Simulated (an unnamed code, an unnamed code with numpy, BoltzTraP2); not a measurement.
# MnO2: Seebeck coefficient, 900 K against p-type doping, fitted and tested on a withheld row

System: MnO2, 1 Mn and 2 O in the cell, space group P-3m1. Cell as run: a = 2.850, b = 2.850, c = 4.360 Å, angles 90.0, 90.0, 120.0°, 3 atoms. From the study “Carriers in MnO2”.

Method: DFT LDA+U, scalar-relativistic, plane waves, PAW (unnamed code). Settings shared by all rows: cutoff 420 eV, Gaussian occupations. Semilocal functionals usually give gaps that are too small, and light masses that are too light along with them. With a net moment the two band edges can belong to opposite spins, so this gap need not be an optical one.

Boltzmann transport in rigid bands with a constant relaxation time, without phonon drag. Mean of the diagonal.

Results; the value marked ? is withheld:

```csv
p-type doping (cm⁻³),"Seebeck coefficient, 900 K (μV/K)"
1.000e17,717.0
1.000e18,856.5
3.000e18,765.9
1.000e19,662.6
3.000e19,?
1.000e20,464.1
3.000e20,369.2
1.000e21,264.8
```

**Question.** Fit the rows given and predict the Seebeck coefficient, 900 K at p-type doping = 3.000e19 cm⁻³.

**Law.** For a non-degenerate semiconductor the Seebeck coefficient moves by (k/e) ln 10 = 198 μV/K for each decade of carriers, a straight line in log10 n. Only rows with |S| over 200 μV/K (a picked bound, near the onset of degeneracy) and past any maximum of |S| are used. In symbols, S = c0 + c1 log10 n, with Seebeck coefficient, 900 K in μV/K.

**Fit.** Least squares on 5 rows: the means are 19.7908 for log10 n and 505.32 for the value; the sums about the means are Sxx = 4.32823 and Sxy = -859.593. So c1 = Sxy/Sxx = -198.601 and c0 = 505.32 − c1 × 19.7908 = 4435.8.

```csv
p-type doping (cm⁻³),log10 n,computed,fit,computed − fit
3.000e18,18.477,765.9,766.25,-0.35
1.000e19,19,662.6,662.38,0.22
1.000e20,20,464.1,463.78,0.32
3.000e20,20.477,369.2,369.05,0.15
1.000e21,21,264.8,265.18,-0.38
```

The slope is -199 μV/K a decade, 100 % of the non-degenerate 198.

**Prediction.** At p-type doping = 3.000e19 cm⁻³, log10 n = 19.477, so the law predicts 567.65 μV/K. The computed value is 567.9 μV/K, 0.25 above the prediction (under 0.1 % of it). The row lies between fitted rows, so this is an interpolation. The miss is about equal to the rms residual of the fit, 0.30.

Measured cost of this study's runs, whether or not they are used above (unnamed code, LDA+U, spin-polarised, MnO2, 3 atoms, cutoff 420 eV), all on 2 threads of Arm Neoverse V2, shared host:

| run | k-mesh | dense mesh | runs | wall time |
| --- | --- | --- | --- | --- |
| SCF | 9×9×4 | – | 1 | 3.2 s |
| cell relaxation | 12×12×6 | – | 2 | 26 to 48 s each |
| SCF, dense-mesh levels and bands, from a saved state | 12×12×6 | 18×18×10 | 1 | 12 s |
| SCF and states at listed k-points, from a saved state | 12×12×6 | – | 3 | 5 to 9.1 s each |

[Launcher and loader lines and one remark on files are left out of these logs.]

[Logs are printed without paths, hosts, clocks, repeated set-up lines and the standing remarks that a program may print on its own settings, such as how far it seeks lower states.]

[Hosts, paths, dates, database ids (printed as entryN), source tags and the programs' standing remarks are cut or masked in the printed files.]
